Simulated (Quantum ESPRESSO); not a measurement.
# Simulated XPS, UPS and emission spectra of TlBr, part 3 of 17

Aim: the valence spectrum of TlBr from He I to hard X-rays, and which orbitals make each feature.

Quantum ESPRESSO 7.5; DFT, PBE, plane waves, ultrasoft GBRV pseudopotentials, scalar-relativistic (the session's first sound run).

So far. Step 2 (The base run: self-consistent run): At this level the gap is 1.86 eV on the k-mesh of the self-consistent run, which can miss the band edges.

### Step 4. Projected DOS and spectra

projwfc.x splits the states by atom and shell, which the spectra need, since each shell has its own cross section.

projwfc.in

```
&projwfc
  prefix = 'pes'
  outdir = './tmp'
  filpdos = 'pes'
  ngauss = 0
  degauss = 0.00735
  DeltaE = 0.05
  Emin = -30.12
  Emax = 17.88
/
```

The run is started by

```bash
$ OMP_NUM_THREADS=1 mpirun -n 4 projwfc.x -nk 4 -in projwfc.in > projwfc.out
```

What it wrote:

```text
[banner, memory and clock lines left out]
Program PROJWFC v.7.5 starts

          URL

     ./tmp/pes.save/

     IMPORTANT: XC functional enforced from input :
     Exchange-correlation= PBE
                           (   1   4   3   4   0   0   0)
     Any further DFT definition will be discarded
     Please, verify this is what you really want

     G-vector sticks info

     Check: negative core charge=   -0.000005

     negative rho (up, down):  5.197E-02 0.000E+00

     Gaussian broadening (read from input): ngauss,degauss=   0    0.007350

     Calling projwave ....

  Problem Sizes
  natomwfc =           13
  nbnd     =           18
  nkstot   =           56
  npwx     =         1856
  nkb      =           36

     Atomic states used for projection
     (read from pseudopotential files):

     state #   1: atom   1 (Tl ), wfc  1 (l=2 m= 1)
     state #   2: atom   1 (Tl ), wfc  1 (l=2 m= 2)
     state #   3: atom   1 (Tl ), wfc  1 (l=2 m= 3)
     state #   4: atom   1 (Tl ), wfc  1 (l=2 m= 4)
     state #   5: atom   1 (Tl ), wfc  1 (l=2 m= 5)
     state #   6: atom   1 (Tl ), wfc  2 (l=0 m= 1)
     state #   7: atom   1 (Tl ), wfc  3 (l=1 m= 1)
     state #   8: atom   1 (Tl ), wfc  3 (l=1 m= 2)
     state #   9: atom   1 (Tl ), wfc  3 (l=1 m= 3)
     state #  10: atom   2 (Br ), wfc  1 (l=0 m= 1)
     state #  11: atom   2 (Br ), wfc  2 (l=1 m= 1)
     state #  12: atom   2 (Br ), wfc  2 (l=1 m= 2)
     state #  13: atom   2 (Br ), wfc  2 (l=1 m= 3)

 k =   0.0000000000  0.0000000000  0.0000000000
==== e(   1) =    -8.44587 eV ====
     psi = 0.922*[#  10]+0.078*[#   6]
    |psi|^2 = 1.000
==== e(   2) =    -4.81544 eV ====
     psi = 0.500*[#   1]+0.500*[#   4]
    |psi|^2 = 1.000
==== e(   3) =    -4.81544 eV ====
     psi = 0.500*[#   1]+0.500*[#   4]
    |psi|^2 = 1.000
==== e(   4) =    -4.63875 eV ====
     psi = 0.333*[#   2]+0.333*[#   3]+0.333*[#   5]
    |psi|^2 = 1.000
==== e(   5) =    -4.63875 eV ====
     psi = 0.333*[#   2]+0.333*[#   3]+0.333*[#   5]
    |psi|^2 = 1.000
==== e(   6) =    -4.63875 eV ====
     psi = 0.333*[#   2]+0.333*[#   3]+0.333*[#   5]
    |psi|^2 = 1.000
==== e(   7) =     0.63653 eV ====
     psi = 0.921*[#   6]+0.078*[#  10]
    |psi|^2 = 1.000
==== e(   8) =     3.98721 eV ====
     psi = 0.305*[#  11]+0.305*[#  12]+0.305*[#  13]+0.028*[#   7]+0.028*[#   8]
          +0.028*[#   9]
    |psi|^2 = 0.999
==== e(   9) =     3.98721 eV ====
     psi = 0.305*[#  11]+0.305*[#  12]+0.305*[#  13]+0.028*[#   7]+0.028*[#   8]
          +0.028*[#   9]
    |psi|^2 = 0.999
==== e(  10) =     3.98721 eV ====
     psi = 0.305*[#  11]+0.305*[#  12]+0.305*[#  13]+0.028*[#   7]+0.028*[#   8]
          +0.028*[#   9]
    |psi|^2 = 0.999
==== e(  11) =    12.31798 eV ====

    |psi|^2 = 0.000
==== e(  12) =    12.31798 eV ====

    |psi|^2 = 0.000
==== e(  13) =    12.51712 eV ====
     psi = 0.304*[#   7]+0.304*[#   8]+0.304*[#   9]+0.028*[#  11]+0.028*[#  12]
          +0.028*[#  13]
    |psi|^2 = 0.995
==== e(  14) =    12.51712 eV ====
     psi = 0.304*[#   7]+0.304*[#   8]+0.304*[#   9]+0.028*[#  11]+0.028*[#  12]
          +0.028*[#  13]
    |psi|^2 = 0.995
==== e(  15) =    12.51712 eV ====
     psi = 0.304*[#   7]+0.304*[#   8]+0.304*[#   9]+0.028*[#  11]+0.028*[#  12]
          +0.028*[#  13]
    |psi|^2 = 0.995
==== e(  16) =    16.44570 eV ====

    |psi|^2 = 0.001
[...]
k =   0.0000000000  0.0000000000  0.1000000000
[...]
psi = 0.901*[#  10]+0.062*[#   6]+0.012*[#   7]+0.012*[#   8]+0.012*[#   9]

[...]
psi = 0.500*[#   1]+0.500*[#   4]
[...]
psi = 0.499*[#   1]+0.499*[#   4]
[...]
psi = 0.333*[#   2]+0.333*[#   3]+0.333*[#   5]
[...]
psi = 0.333*[#   2]+0.333*[#   3]+0.333*[#   5]
[...]
psi = 0.333*[#   2]+0.333*[#   3]+0.333*[#   5]
[...]
psi = 0.871*[#   6]+0.074*[#  10]+0.015*[#  11]+0.015*[#  12]+0.015*[#  13]
          +0.003*[#   7]+0.003*[#   8]+0.003*[#   9]
[...]
psi = 0.307*[#  11]+0.307*[#  12]+0.307*[#  13]+0.026*[#   7]+0.026*[#   8]
          +0.026*[#   9]
[...]
psi = 0.307*[#  11]+0.307*[#  12]+0.307*[#  13]+0.026*[#   7]+0.026*[#   8]
          +0.026*[#   9]
[...]
psi = 0.289*[#  11]+0.289*[#  12]+0.289*[#  13]+0.033*[#   7]+0.033*[#   8]
          +0.033*[#   9]+0.024*[#   6]+0.005*[#  10]
[...]
psi = 0.229*[#   7]+0.229*[#   8]+0.229*[#   9]+0.036*[#   6]+0.025*[#  11]
          +0.025*[#  12]+0.025*[#  13]+0.015*[#  10]
[...]
psi = 0.303*[#   7]+0.303*[#   8]+0.303*[#   9]+0.026*[#  11]+0.026*[#  12]
          +0.026*[#  13]
[...]
psi = 0.303*[#   7]+0.303*[#   8]+0.303*[#   9]+0.026*[#  11]+0.026*[#  12]
          +0.026*[#  13]
[...]
psi = 0.054*[#   7]+0.054*[#   8]+0.054*[#   9]+0.007*[#   6]+0.004*[#  10]
          +0.004*[#  11]+0.004*[#  12]+0.004*[#  13]
[...]
psi = 0.002*[#   7]+0.002*[#   8]+0.002*[#   9]
[...]
psi = 0.002*[#   7]+0.002*[#   8]+0.002*[#   9]
[...]
k =   0.0000000000  0.0000000000  0.2000000000
[...]
psi = 0.868*[#  10]+0.035*[#   6]+0.032*[#   7]+0.032*[#   8]+0.032*[#   9]

[...]
psi = 0.500*[#   1]+0.500*[#   4]
[...]
psi = 0.499*[#   1]+0.499*[#   4]
[...]
psi = 0.333*[#   2]+0.333*[#   3]+0.333*[#   5]
[...]
psi = 0.333*[#   2]+0.333*[#   3]+0.333*[#   5]
[...]
psi = 0.333*[#   2]+0.333*[#   3]+0.333*[#   5]
[...]
+0.006*[#   7]+0.006*[#   8]+0.006*[#   9]
[...]
+0.020*[#   9]
[...]
+0.020*[#   9]
[...]
+0.043*[#   8]+0.043*[#   9]+0.018*[#  10]
[...]
+0.029*[#  11]+0.029*[#  12]+0.029*[#  13]
[...]
+0.020*[#  13]
[...]
+0.020*[#  13]
[...]
psi = 0.002*[#   7]+0.002*[#   8]+0.002*[#   9]
[...]
psi = 0.008*[#   7]+0.008*[#   8]+0.008*[#   9]
[...]
k =   0.0000000000  0.0000000000  0.3000000000
[...]
psi = 0.500*[#   1]+0.500*[#   4]
[...]
psi = 0.498*[#   1]+0.498*[#   4]+0.002*[#   6]
[...]
psi = 0.332*[#   2]+0.332*[#   3]+0.332*[#   5]
[...]
psi = 0.326*[#   2]+0.326*[#   3]+0.326*[#   5]+0.022*[#  10]
[...]
+0.031*[#   8]+0.031*[#   9]+0.001*[#   1]+0.001*[#   4]
[...]
psi = 0.004*[#   6]
[...]
+0.017*[#   7]+0.017*[#   8]+0.017*[#   9]+0.001*[#   1]+0.001*[#   4]

[...]
+0.017*[#   8]+0.017*[#   9]+0.009*[#  10]+0.003*[#   1]+0.003*[#   4]

[...]
+0.005*[#   9]+0.001*[#   2]+0.001*[#   3]+0.001*[#   5]
[...]
+0.017*[#   8]+0.017*[#   9]+0.003*[#   1]+0.003*[#   4]
[...]
psi = 0.498*[#   1]+0.498*[#   4]
[...]
+0.031*[#   8]+0.031*[#   9]+0.010*[#  10]+0.002*[#   1]+0.002*[#   4]

[...]
+0.006*[#   9]+0.005*[#   6]+0.001*[#   2]+0.001*[#   3]+0.001*[#   5]

[...]
psi = 0.500*[#   1]+0.500*[#   4]
[...]
+0.032*[#   8]+0.032*[#   9]+0.003*[#   1]+0.003*[#   4]
[...]
+0.002*[#   9]+0.001*[#   2]+0.001*[#   3]+0.001*[#   5]+0.001*[#  10]

[...]
+0.002*[#  10]+0.001*[#  11]+0.001*[#  12]+0.001*[#  13]
[...]
+0.002*[#  10]+0.001*[#  11]+0.001*[#  12]+0.001*[#  13]
[...]
+0.039*[#   8]+0.039*[#   9]+0.010*[#  10]+0.001*[#   1]+0.001*[#   4]

[...]
+0.041*[#   8]+0.041*[#   9]+0.002*[#   1]+0.002*[#   4]
[...]
psi = 0.499*[#   1]+0.499*[#   4]
[...]
psi = 0.002*[#   6]
[...]
psi = 0.499*[#   1]+0.499*[#   4]
[...]
+0.035*[#   8]+0.035*[#   9]+0.001*[#   1]+0.001*[#   4]
[...]
psi = 0.500*[#   1]+0.500*[#   4]
[...]
k =   0.2000000000  0.2000000000  0.3000000000
[...]
+0.026*[#   9]+0.001*[#   2]+0.001*[#   3]+0.001*[#   5]
[...]
psi = 0.004*[#   6]+0.003*[#   7]+0.003*[#   8]+0.003*[#   9]
[...]
k =   0.2000000000  0.2000000000  0.4000000000
[...]
+0.042*[#   8]+0.042*[#   9]+0.010*[#  10]+0.001*[#   1]+0.001*[#   4]

[...]
+0.008*[#   9]+0.002*[#   2]+0.002*[#   3]+0.002*[#   5]
[...]
psi = 0.003*[#   6]
[...]
k =   0.2000000000  0.2000000000 -0.5000000000
[...]
psi = 0.500*[#   1]+0.500*[#   4]
[...]
psi = 0.330*[#   2]+0.330*[#   3]+0.330*[#   5]+0.011*[#  10]
[...]
+0.043*[#   8]+0.043*[#   9]+0.002*[#   1]+0.002*[#   4]
[...]
psi = 0.319*[#   7]+0.319*[#   8]+0.319*[#   9]
[...]
psi = 0.002*[#  11]+0.002*[#  12]+0.002*[#  13]
[...]
psi = 0.003*[#   7]+0.003*[#   8]+0.003*[#   9]+0.002*[#  10]
[...]
psi = 0.003*[#   6]
[...]
psi = 0.002*[#   7]+0.002*[#   8]+0.002*[#   9]
[...]
k =   0.2000000000  0.3000000000  0.3000000000
[...]
psi = 0.330*[#   2]+0.330*[#   3]+0.330*[#   5]+0.010*[#  10]
[...]
+0.060*[#   9]+0.001*[#   2]+0.001*[#   3]+0.001*[#   5]
[...]
+0.022*[#   9]+0.003*[#   6]+0.002*[#   2]+0.002*[#   3]+0.002*[#   5]
[...]
psi = 0.002*[#   6]
[...]
psi = 0.008*[#   7]+0.008*[#   8]+0.008*[#   9]
[...]
k =   0.2000000000  0.3000000000  0.4000000000
[...]
psi = 0.329*[#   2]+0.329*[#   3]+0.329*[#   5]+0.012*[#  10]
[...]
+0.069*[#   9]+0.007*[#   6]+0.006*[#  10]
[...]
+0.006*[#   8]+0.006*[#   9]+0.002*[#   2]+0.002*[#   3]+0.002*[#   5]

[...]
+0.024*[#   8]+0.024*[#   9]+0.004*[#  10]
[...]
+0.056*[#  13]+0.010*[#  10]+0.002*[#   6]
[...]
+0.039*[#  12]+0.039*[#  13]+0.011*[#  10]
[...]
psi = 0.005*[#   7]+0.005*[#   8]+0.005*[#   9]
[...]
psi = 0.002*[#   7]+0.002*[#   8]+0.002*[#   9]
[...]
k =   0.2000000000  0.3000000000 -0.5000000000
[...]
psi = 0.329*[#   2]+0.329*[#   3]+0.329*[#   5]+0.014*[#  10]
[...]
+0.049*[#   8]+0.049*[#   9]+0.001*[#   1]+0.001*[#   4]
[...]
+0.003*[#   9]+0.002*[#   2]+0.002*[#   3]+0.002*[#   5]+0.001*[#  10]

[...]
+0.013*[#  13]
[...]
+0.002*[#  13]
[...]
psi = 0.004*[#   7]+0.004*[#   8]+0.004*[#   9]
[...]
k =   0.2000000000  0.4000000000  0.4000000000
[...]
+0.002*[#  11]+0.002*[#  12]+0.002*[#  13]+0.002*[#  10]
[...]
+0.001*[#  13]
[...]
psi = 0.328*[#   2]+0.328*[#   3]+0.328*[#   5]+0.014*[#  10]
[...]
psi = 0.499*[#   1]+0.499*[#   4]
[...]
+0.045*[#   8]+0.045*[#   9]+0.005*[#  10]
[...]
+0.074*[#   9]+0.001*[#   2]+0.001*[#   3]+0.001*[#   5]
[...]
+0.036*[#   8]+0.036*[#   9]+0.003*[#  10]
[...]
+0.006*[#   9]+0.001*[#   2]+0.001*[#   3]+0.001*[#   5]+0.001*[#  10]

[...]
+0.043*[#  13]+0.012*[#  10]
[...]
+0.070*[#  13]
[...]
+0.028*[#  12]+0.028*[#  13]+0.007*[#  10]
[...]
+0.001*[#  13]
[...]
+0.003*[#  13]
[...]
+0.004*[#  13]
[...]
psi = 0.007*[#   7]+0.007*[#   8]+0.007*[#   9]
[...]
k =   0.2000000000  0.4000000000 -0.5000000000
[...]
+0.005*[#   8]+0.005*[#   9]
[...]
+0.002*[#  13]+0.001*[#  10]
[...]
+0.001*[#  11]+0.001*[#  12]+0.001*[#  13]
[...]
psi = 0.328*[#   2]+0.328*[#   3]+0.328*[#   5]+0.016*[#  10]
[...]
psi = 0.499*[#   1]+0.499*[#   4]
[...]
psi = 0.709*[#   6]+0.055*[#  11]+0.055*[#  12]+0.055*[#  13]+0.040*[#   7]
          +0.040*[#   8]+0.040*[#   9]
    |psi|^2 = 0.998
==== e(   8) =     2.76490 eV ====
     psi = 0.253*[#  11]+0.253*[#  12]+0.253*[#  13]+0.077*[#   7]+0.077*[#   8]
          +0.077*[#   9]+0.004*[#  10]+0.001*[#   2]+0.001*[#   3]+0.001*[#   5]

    |psi|^2 = 0.999
==== e(   9) =     3.10575 eV ====
     psi = 0.241*[#   6]+0.204*[#  11]+0.204*[#  12]+0.204*[#  13]+0.047*[#   7]
          +0.047*[#   8]+0.047*[#   9]
    |psi|^2 = 0.998
==== e(  10) =     4.06279 eV ====
     psi = 0.328*[#  11]+0.328*[#  12]+0.328*[#  13]+0.002*[#   7]+0.002*[#   8]
          +0.002*[#   9]+0.001*[#   2]+0.001*[#   3]+0.001*[#   5]
    |psi|^2 = 0.994
==== e(  11) =     8.98183 eV ====
     psi = 0.273*[#   7]+0.273*[#   8]+0.273*[#   9]+0.045*[#  11]+0.045*[#  12]
          +0.045*[#  13]+0.002*[#   6]
    |psi|^2 = 0.956
==== e(  12) =     9.10740 eV ====
     psi = 0.236*[#   7]+0.236*[#   8]+0.236*[#   9]+0.077*[#  11]+0.077*[#  12]
          +0.077*[#  13]+0.010*[#  10]
    |psi|^2 = 0.948
==== e(  13) =    10.50340 eV ====
     psi = 0.282*[#   7]+0.282*[#   8]+0.282*[#   9]+0.046*[#   6]+0.023*[#  11]
          +0.023*[#  12]+0.023*[#  13]
    |psi|^2 = 0.963
==== e(  14) =    14.39745 eV ====
     psi = 0.002*[#   7]+0.002*[#   8]+0.002*[#   9]+0.001*[#  11]+0.001*[#  12]
          +0.001*[#  13]
    |psi|^2 = 0.010
==== e(  15) =    16.55292 eV ====
     psi = 0.009*[#   7]+0.009*[#   8]+0.009*[#   9]+0.004*[#  11]+
```

It took 1.2 s on 4 MPI ranks of Arm Neoverse V1, shared host.

Numbers from this step:

- zero of energy: valence-band maximum
- gap from the DOS mesh: 1.863 eV
- share of occupied states in no projected shell: 0.0015 of the occupied states in the window

The DOS has structure finer than the step of the table below, so its rows give means over 1 eV, whole bins alone (the curve runs from -14.0 to 11.9 eV). Peaks (eV: height): total -13.4: 6.26, -10.0: 41.5; Tl 5d -10.0: 41.4; Br 4p -1.9: 2.49, -1.2: 3.22, -0.9: 3.39, -0.3: 1.59; Tl 6s -5.0: 1.58, -4.1: 0.597, -1.2: 0.379, -0.3: 0.457; Tl 6p 3.7: 2.46, 4.7: 1.41, 5.3: 1.33, 6.3: 2.29.

Table of DOS by E, zero at the valence-band maximum; means over each step; values in states/eV/cell:

```tsv
E (eV)	total	Tl 5d	Br 4p	Tl 6s	Tl 6p	Br 4s
-13	1.31	0.0141	5.9e-4	0.00205	0.0905	1.20
-12	0	0	0	0	0	0
-11	0	0	0	0	0	0
-10	10.0	9.96	0.0162	0.00262	0.00507	0.0178
-9	0	0	0	0	0	0
-8	0	0	0	0	0	0
-7	0	0	0	0	0	0
-6	0.0206	1.4e-4	0.00637	0.0136	4.3e-4	7.7e-5
-5	1.37	0.00399	0.302	0.920	0.113	0.0314
-4	0.517	0.00112	0.0924	0.357	0.0642	0.00188
-3	0.402	7.5e-4	0.235	0.0782	0.0864	9.0e-4
-2	2.27	0.00801	1.78	0.138	0.329	0.0117
-1	2.86	0.00628	2.47	0.249	0.116	0.00653
0	0.556	5.5e-4	0.422	0.122	0.00900	0.00151
1	0	0	0	0	0	0
2	0.122	4.8e-5	0.00640	0.00138	0.104	0.00796
3	0.864	6.1e-4	0.0954	0.0166	0.684	0.0407
4	1.63	0.00114	0.231	0.0324	1.24	0.0506
5	1.34	8.5e-4	0.176	0.0263	1.07	0.0110
6	1.68	7.7e-4	0.112	0.0245	1.43	0.00570
7	0.413	6.8e-5	0.0147	0.00166	0.339	6.2e-5
8	0.627	0	0.00223	2.6e-4	0.0228	2.3e-4
9	1.14	0	0.00538	1.5e-4	0.0126	3.7e-4
10	0.641	0	0.00293	1.4e-4	0.00966	4.7e-4
11	2.57	1.2e-4	0.00927	0.00314	0.0411	0.00158
```

This run's widths, added to any smearing of the DOS itself: Gaussian 0.35 eV, Lorentzian 0.1 eV plus 0.03 an eV of depth. Intensity against binding energy, zero at the valence-band maximum; values in % of the maximum within 13 eV:

```tsv
binding energy (eV)	21.2 eV	60 eV	400 eV	1486.7 eV	5950 eV
-1.0	0.891	0.0548	0.221	0.114	0.106
-0.5	1.72	0.0659	0.382	0.179	0.161
0.0	11.1	0.143	2.19	0.876	0.774
0.5	50.8	0.453	9.67	3.73	3.16
1.0	99.3	0.836	18.3	6.90	5.23
1.5	79.4	0.729	14.7	5.62	4.45
2.0	68.4	0.679	12.6	4.87	3.93
2.5	38.1	0.433	7.00	2.75	2.26
3.0	9.27	0.202	1.93	0.845	0.862
3.5	3.71	0.184	1.13	0.597	0.861
4.0	5.68	0.240	1.76	0.920	1.41
4.5	9.62	0.328	2.96	1.50	2.32
5.0	14.9	0.452	4.72	2.34	3.66
5.5	5.58	0.366	1.86	1.01	1.41
6.0	1.06	0.376	0.664	0.498	0.567
6.5	0.491	0.480	0.621	0.539	0.568
7.0	0.317	0.651	0.751	0.691	0.710
7.5	0.230	0.939	1.02	0.972	0.987
8.0	0.179	1.48	1.55	1.51	1.52
8.5	0.144	2.67	2.75	2.70	2.72
9.0	-	6.30	6.38	6.33	6.35
9.5	-	28.5	28.6	28.5	28.5
10.0	-	98.7	98.7	98.7	98.7
10.5	-	24.0	24.1	24.0	24.0
11.0	-	5.75	5.94	5.83	5.87
11.5	-	2.53	2.84	2.66	2.73
12.0	-	1.45	2.01	1.67	1.80
12.5	-	0.990	2.33	1.52	1.83
13.0	-	0.996	6.55	3.21	4.49
13.5	-	1.30	14.0	6.38	9.32
14.0	-	-	-	-	-
```

Maxima picked by a test of local sharpness, so broad peaks and shoulders can be missing; peaks within 0.45 eV of a curve's cut are left out. Valence peaks, by row:

```tsv
photon energy (eV)	binding energy (eV)	height (% of the maximum within 13 eV)	main shell	its share (%)
21.2	4.933	15.04	Br 4p	78.06
21.2	1.033	100	Br 4p	98.66
60	9.983	100	Tl 5d	99.98
400	13.43	14.37	Br 4s	94.62
400	9.983	100	Tl 5d	99.59
400	4.933	4.786	Br 4p	43.97
400	1.083	18.39	Br 4p	96.04
1487	13.43	6.546	Br 4s	88.97
1487	9.983	100	Tl 5d	99.83
1487	1.083	6.95	Br 4p	93.16
5950	13.43	9.551	Br 4s	91.38
5950	9.983	100	Tl 5d	99.78
5950	1.133	5.297	Br 4p	82.7
```

Shapes are the site's partial DOS without matrix elements, which overweights lines from ligand s bands. The intensity by emission energy less the core level's binding energy, zero at the valence-band maximum; read off at these points; values in % of the unpolarised maximum:

```tsv
emission energy less the core level's binding energy (eV)	Br K-beta valence	Br L3-N1
-14.00	0.930	49.7
-13.50	1.63	99.3
-13.41	1.66	99.8
-13.00	1.80	79.8
-12.50	1.98	44.3
-12.00	2.20	24.2
-11.50	2.48	14.6
-11.00	2.81	9.87
-10.50	3.20	7.42
-10.00	3.61	6.02
-9.50	4.04	4.64
-9.00	4.54	3.48
-8.50	5.20	2.73
-8.00	6.09	2.25
-7.50	7.31	1.92
-7.00	9.01	1.72
-6.50	11.4	1.65
-6.00	14.7	1.81
-5.50	18.8	2.38
-5.00	23.2	2.96
-4.50	27.8	2.46
-4.00	33.5	1.65
-3.50	42.6	1.24
-3.00	56.4	1.17
-2.50	73.8	1.35
-2.00	90.1	1.54
-1.50	99.4	1.45
-1.31	99.9	1.36
-1.00	96.8	1.19
-0.50	82.2	0.918
0.00	62.1	0.671
0.50	44.0	0.500
1.00	31.0	0.410
```

Sums over each group's atoms; left-over states aren't shared out by site. Site centres, by row:

```tsv
group	element	shell	occupied states	centre of occupied part (eV)	centre up to the window's top (eV)
Tl1	Tl	5d	9.996	-9.967	-9.962
Tl1	Tl	6s	1.89	-3.733	-3.273
Tl1	Tl	6p	0.8875	-4.657	3.488
Br2	Br	4s	1.877	-13.13	-12.12
Br2	Br	4p	5.326	-1.681	-0.9783
```

Window up to 11.9 eV. Shell moments, by row:

```tsv
element	shell	occupied states an atom	centre of occupied part (eV)	rms width of occupied part (eV)	centre up to the window's top (eV)	rms width up to the window's top (eV)
Tl	5d	9.996	-9.967	0.3892	-9.962	0.4831
Tl	6s	1.89	-3.733	1.855	-3.273	2.672
Tl	6p	0.8875	-4.657	4.392	3.488	4.077
Br	4s	1.877	-13.13	1.694	-12.12	4.355
Br	4p	5.326	-1.681	1.204	-0.9783	2.35
```

Recipe: projected DOS times atomic cross section and asymmetry factor (unpolarised light, 54.7° from the beam), occupied states only, a Lorentzian width of 0.1 eV growing by 0.03 eV per eV of binding energy, and a resolution of 0.35 eV. Curves are cut 10 eV under the photon energy, above any shell that the free atom's threshold puts out of reach, or at the lower edge of the window: 8.9 eV at 21.2 eV, 14 eV at 60 eV, 14 eV at 400 eV, 14 eV at 1486.7 eV and 14 eV at 5950 eV. Matrix elements of the solid and inelastic losses aren't modelled, nor non-dipole terms, which matter above 3 keV.

Share of each shell in the spectrum's area (%), by photon energy:

```tsv
shell	21.2 eV	60 eV	400 eV	1486.7 eV	5950 eV
Tl 5d	0.0	97.5	62.6	80.8	79.3
Tl 6s	2.2	0.2	2.7	2.0	4.4
Tl 6p	2.5	0.2	0.5	0.4	0.9
Br 4s	0.0	0.7	9.3	5.1	7.6
Br 4p	95.3	1.5	24.9	11.7	7.9
```

[end of part 3 of 17]

[Logs are printed without paths, hosts, clocks, repeated set-up lines and the standing remarks that a program may print on its own settings, such as how far it seeks lower states.]

[Hosts, paths, dates, database ids (printed as entryN), source tags and the programs' standing remarks are cut or masked in the printed files.]

[Maps of the electrostatic potential energy from the unnamed code leave out the sawtooth potential of an applied field or a dipole correction, so their vacuum need not be flat; work functions include it.]

[Peak lists hold at most the 14 tallest peaks of each spectrum; further lines can be left out.]
